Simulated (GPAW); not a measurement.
Consider SnS (Fm-3m).

```xyz
2
Lattice="0.0000 2.9000 2.9000 2.9000 0.0000 2.9000 2.9000 2.9000 0.0000" Properties=species:S:1:pos:R:3 pbc="T T T"
Sn    2.9000    2.9000    2.9000
S     0.0000    0.0000    0.0000
```

Absorber: atom 1, with 6 S at 2.90 Å (octahedral, site symmetry m-3m). Method: GPAW, LDA, full core hole (charged cell), 8-atom cell with 5.8 Å between holes, 4×4×4 k points, dipole transitions, Gaussian full width 8.49 eV.

Predict the near-edge structure at the Sn K edge.

Main maxima up to 27 eV above the zero (height): 2.6 eV (1.44) and 15.0 eV (0.87). A K edge sees empty p states on the absorber. 

The Sn K spectrum (energy from the lowest empty level; intensity scaled to a mean of 1 over the first 20 eV):

| E (eV) | intensity |
| --- | --- |
| -2.0 | 0.77 |
| -1.0 | 0.99 |
| 0.0 | 1.19 |
| 1.0 | 1.34 |
| 2.0 | 1.43 |
| 3.0 | 1.43 |
| 4.0 | 1.36 |
| 5.0 | 1.24 |
| 6.0 | 1.10 |
| 7.0 | 0.98 |
| 8.0 | 0.89 |
| 9.0 | 0.83 |
| 10.0 | 0.81 |
| 11.0 | 0.81 |
| 12.0 | 0.83 |
| 13.0 | 0.85 |
| 14.0 | 0.87 |
| 15.0 | 0.87 |
| 16.0 | 0.87 |
| 17.0 | 0.85 |
| 18.0 | 0.83 |
| 19.0 | 0.81 |
| 20.0 | 0.80 |
| 21.0 | 0.79 |
| 22.0 | 0.80 |
| 23.0 | 0.82 |
| 24.0 | 0.84 |
| 25.0 | 0.87 |
| 26.0 | 0.89 |
| 27.0 | 0.90 |
| 28.0 | 0.91 |
| 29.0 | 0.92 |
| 30.0 | 0.92 |
| 31.0 | 0.92 |

The script folds with a Gaussian, whereas the core hole's own line is a Lorentzian, so the onset is too steep and the first peak too high. The holes are only 5.8 Å apart, so the shape is probably not converged with cell size; no larger cell was run here. The structure is a published determination, not relaxed.

Run times and hardware (GPAW, LDA, SnS, cutoff 430 eV), all on 4 MPI ranks of Intel Xeon Platinum 8488C (Sapphire Rapids), shared host:

| run | atoms | k-mesh | spectrum's k-mesh | empty bands | core hole | wall time |
| --- | --- | --- | --- | --- | --- | --- |
| SCF | 2 | 7×7×7 | – | – | – | 4.8 s |
| core-level spectrum | 8 | 3×3×3 | 4×4×4 | 119 | FCH | 29 s |

[Banner, clock and machine lines of the logs are left out without a mark of their own.]

[Logs are printed without paths, hosts, clocks, repeated set-up lines and the standing remarks that a program may print on its own settings, such as how far it seeks lower states.]

[Hosts, paths, dates, database ids (printed as entryN), source tags and the programs' standing remarks are cut or masked in the printed files.]

[Lists of maxima count a maximum above −3 eV only where it reaches 4 % of the highest in the window and stands out from its surroundings by 2 % of it (1.5 % where it reaches 55 %); shoulders and weaker maxima are passed over, and of the rest the first, up to two pre-edge ones and the few strongest are named.]
